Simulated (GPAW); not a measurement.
**EuO: parallel, opposed and spinless runs**

Wanted: the moments of EuO and the energy of each order that was tried.

Method: PBE with U = 6 eV on Eu f; plane waves with GPAW's PAW setups, scalar-relativistic, in GPAW 26.7.0.

Report form: the programs' logs are mostly left out.

### 1. The structure

Symmetry: Fm-3m, No. 225, cubic system. Conventional cell: a = 5.144 Å, b = 5.144 Å, c = 5.144 Å, α = 90.00°, β = 90.00°, γ = 90.00°. Eu has 6 O at 2.57 Å nearest. Nearest to O lie 6 Eu at 2.57 Å. Farther neighbours and most contacts between anions are not listed.

### 2. Start 1: ferro +

The parallel start comes first: it fits the smallest cell, keeps the most symmetry and shows whether parallel moments form. A Hubbard U of customary size acts on the open shell; it was not fitted to this crystal.

Contents of order1.py:

```python
import json
import numpy as np
from ase import Atoms
from ase.parallel import paropen, parprint
from gpaw import GPAW

atoms = Atoms(['Eu', 'O'],
    cell=[[0.0, 2.57195, 2.57195],
         [2.57195, 0.0, 2.57195],
         [2.57195, 2.57195, 0.0]],
    scaled_positions=[[0.0, 0.0, 0.0],
         [0.5, 0.5, 0.5]],
    pbc=True,
    magmoms=[7.0, 0.0])
atoms.calc = GPAW(mode={'name': 'pw', 'ecut': 700},
    xc='PBE',
    kpts={'size': (8, 8, 8), 'gamma': True},
    occupations={'name': 'fermi-dirac', 'width': 0.05},
    convergence={'density': 1e-05, 'energy': 1e-05},
    maxiter=200,
    setups={'Eu': ':f,6.0'},
    symmetry={'tolerance': 1e-4},
    txt='order1.txt')
e = atoms.get_potential_energy(force_consistent=True)
res = {'free_energy': e, 'energy_sigma0': atoms.get_potential_energy(), 'fermi_energy': atoms.calc.get_fermi_level()}
res['moments'] = atoms.get_magnetic_moments().tolist()
res['total'] = atoms.get_magnetic_moment()
parprint('site moments (muB):', np.round(res['moments'], 3))
parprint(f"total moment: {res['total']:.3f} muB")
parprint(f'free energy: {e:.6f} eV')
atoms.calc.write('order1.gpw')
with paropen('results.json', 'w') as f:
    json.dump(res, f)
```

Command:

```console
$ OMP_NUM_THREADS=1 mpirun -n 4 gpaw python order1.py > order1.log
```

Wall time 21 s (4 MPI ranks of Arm Neoverse V1, shared host); peak memory 0.83 GiB; 85 s of CPU time.

Numbers from this step:

```
magnetization  : 7 μB
final state    : ferromagnetic
largest moment : 6.777 μB
```

After 12 cycles the largest moment stands at 6.78 μB.

### 3. Order 2, typed as antiferro q=(0,1/2,1/2) +-

Another pattern of signs weighs the neighbour shells otherwise.

The cell is doubled to 4 atoms to hold this order. Its mesh is chosen so that both cells sample the same points.

order2.py is the script of step 2 with these lines changed:

```diff
@@ -6,13 +6,15 @@
 
-atoms = Atoms(['Eu', 'O'],
+atoms = Atoms(['Eu', 'Eu', 'O', 'O'],
     cell=[[0.0, 2.57195, 2.57195],
-         [2.57195, 0.0, 2.57195],
-         [2.57195, 2.57195, 0.0]],
+         [5.1439, 0.0, 5.1439],
+         [5.1439, 2.57195, 2.57195]],
     scaled_positions=[[0.0, 0.0, 0.0],
+         [0.0, 0.5, 0.0],
+         [0.5, 0.0, 0.5],
          [0.5, 0.5, 0.5]],
     pbc=True,
-    magmoms=[7.0, 0.0])
+    magmoms=[7.0, -7.0, 0.0, 0.0])
 atoms.calc = GPAW(mode={'name': 'pw', 'ecut': 700},
     xc='PBE',
-    kpts={'size': (8, 8, 8), 'gamma': True},
+    kpts={'size': (8, 4, 8), 'gamma': True},
     occupations={'name': 'fermi-dirac', 'width': 0.05},
@@ -22,3 +24,3 @@
     symmetry={'tolerance': 1e-4},
-    txt='order1.txt')
+    txt='order2.txt')
 e = atoms.get_potential_energy(force_consistent=True)
@@ -30,3 +32,3 @@
 parprint(f'free energy: {e:.6f} eV')
-atoms.calc.write('order1.gpw')
+atoms.calc.write('order2.gpw')
 with paropen('results.json', 'w') as f:
```

Command:

```console
$ OMP_NUM_THREADS=1 mpirun -n 4 gpaw python order2.py > order2.log
```

It took 5.3 min on 4 MPI ranks; peak memory 2.1 GiB; 21 min of CPU time.

The program warns that the cell vectors are strongly skewed. A reduced cell would be the safer input.

Spin moment in the augmentation sphere by atom:

```
atom  spin moment in the augmentation sphere (μB)
 Eu1                                         6.77
 Eu2                                        -6.77
  O3                                         0.02
  O4                                        -0.02
```

Read from the output:

```
magnetization : 0 μB
final state   : antiferromagnetic
```

It lies 17.8 meV a seeded atom over the first start, and its largest moment is 6.77 μB against 6.78 μB.

### 4. Run 3 (antiferro q=(0,0,1/2) +-)

This order needs a doubled cell of 4 atoms. Its mesh is chosen so that both cells sample the same points.

order3.py is the script of step 3 with these lines changed:

```diff
@@ -8,8 +8,8 @@
     cell=[[0.0, 2.57195, 2.57195],
-         [5.1439, 0.0, 5.1439],
-         [5.1439, 2.57195, 2.57195]],
+         [2.57195, 0.0, 2.57195],
+         [5.1439, 5.1439, 0.0]],
     scaled_positions=[[0.0, 0.0, 0.0],
-         [0.0, 0.5, 0.0],
-         [0.5, 0.0, 0.5],
-         [0.5, 0.5, 0.5]],
+         [0.0, 0.0, 0.5],
+         [0.5, 0.5, 0.25],
+         [0.5, 0.5, 0.75]],
     pbc=True,
@@ -18,3 +18,3 @@
     xc='PBE',
-    kpts={'size': (8, 4, 8), 'gamma': True},
+    kpts={'size': (8, 8, 4), 'gamma': True},
     occupations={'name': 'fermi-dirac', 'width': 0.05},
@@ -24,3 +24,3 @@
     symmetry={'tolerance': 1e-4},
-    txt='order2.txt')
+    txt='order3.txt')
 e = atoms.get_potential_energy(force_consistent=True)
@@ -32,3 +32,3 @@
 parprint(f'free energy: {e:.6f} eV')
-atoms.calc.write('order2.gpw')
+atoms.calc.write('order3.gpw')
 with paropen('results.json', 'w') as f:
```

Command:

```console
$ OMP_NUM_THREADS=1 mpirun -n 4 gpaw python order3.py > order3.log
```

The job ended after 100 s (4 MPI ranks; peak memory 1.3 GiB; 6.6 min of CPU time).

Spin moment in the augmentation sphere by atom:

| atom | spin moment in the augmentation sphere (μB) |
| --- | --- |
| Eu1 | 6.77 |
| Eu2 | -6.77 |
| O3 | 0.00 |
| O4 | 0.00 |

Read from the output:

| Quantity | Value |
| --- | --- |
| magnetization | 0 μB |
| final state | antiferromagnetic |

It lies 16.2 meV a seeded atom over the first start, and its largest moment is 6.77 μB against 6.78 μB.

### 5. Run 4 (no spin polarisation)

This run holds no moments, which gives a state to set the others against.

Contents of nospin.py:

```python
import json
import numpy as np
from ase import Atoms
from ase.parallel import paropen, parprint
from gpaw import GPAW

atoms = Atoms(['Eu', 'O'],
    cell=[[0.0, 2.57195, 2.57195],
         [2.57195, 0.0, 2.57195],
         [2.57195, 2.57195, 0.0]],
    scaled_positions=[[0.0, 0.0, 0.0],
         [0.5, 0.5, 0.5]],
    pbc=True)
atoms.calc = GPAW(mode={'name': 'pw', 'ecut': 700},
    xc='PBE',
    kpts={'size': (8, 8, 8), 'gamma': True},
    occupations={'name': 'fermi-dirac', 'width': 0.05},
    convergence={'density': 1e-05, 'energy': 1e-05},
    maxiter=200,
    setups={'Eu': ':f,6.0'},
    symmetry={'tolerance': 1e-4},
    txt='nospin.txt')
e = atoms.get_potential_energy(force_consistent=True)
res = {'free_energy': e, 'energy_sigma0': atoms.get_potential_energy(), 'fermi_energy': atoms.calc.get_fermi_level()}
parprint(f'free energy: {e:.6f} eV')
atoms.calc.write('nospin.gpw')
with paropen('results.json', 'w') as f:
    json.dump(res, f)
```

Command:

```console
$ OMP_NUM_THREADS=1 mpirun -n 4 gpaw python nospin.py > nospin.log
```

Wall time 17 s (4 MPI ranks); peak memory 0.78 GiB.

This step gave:

| Item | Value |
| --- | --- |
| final state | non-magnetic (no spin polarisation) |

It lies 10508 meV a seeded atom over the first start.

### 6. Ranking

These are free energies at a smearing of 0.05 eV, so its entropy term is in the differences. They are divided by the number of seeded atoms, so that cells of unlike size compare. Wavevectors q in the names are fractions of the reciprocal vectors of the first run's cell.

Orders:

| start | final state | typed order kept | energy over the lowest (meV a seeded atom) | largest site moment (μB) | net moment (μB a primitive cell) | mesh matched | CPU time (s) |
| --- | --- | --- | --- | --- | --- | --- | --- |
| ferro + | ferromagnetic | yes | 0 | 6.777 | 7 | yes | 85.48 |
| antiferro q=(0,1/2,1/2) +- | antiferromagnetic | yes | 17.78 | 6.766 | 0 | yes | 1271 |
| antiferro q=(0,0,1/2) +- | antiferromagnetic | yes | 16.21 | 6.77 | 0 | yes | 397.4 |
| no spin polarisation | non-magnetic | - | 10508 | 0 | 0 | yes | 68.9 |

### 7. Outcome

```
lowest state found                      : ferromagnetic (typed ferro +)
largest site moment                     : 6.78 μB
next state                              : antiferromagnetic, 16.2 meV a seeded atom higher
run without spin seeds, over the lowest : 10508 meV a seeded atom
```

In words: The lowest state found is ferromagnetic, reached from the start ferro +, with moments up to 6.78 μB. The next state costs 16 meV a seeded atom. Under a U a spinless open shell is left with part-filled orbitals, which the U penalises, so its energy is no clean measure of what the moments gain. Only 4 starts are shown; other collinear patterns, canted and longer-period orders are not. The f shell is half filled, so the spin-only picture is fair.

[Logs and program files are shortened in this print: banners, set-up blocks, solver, clock and traceback lines can be left out without a mark of their own.]

[Logs are printed without paths, hosts, clocks, repeated set-up lines and the standing remarks that a program may print on its own settings, such as how far it seeks lower states.]

[Hosts, paths, dates, database ids (printed as entryN), source tags and the programs' standing remarks are cut or masked in the printed files.]

[Where a cell is said to come from a database of computed structures, the database is the Materials Project.]
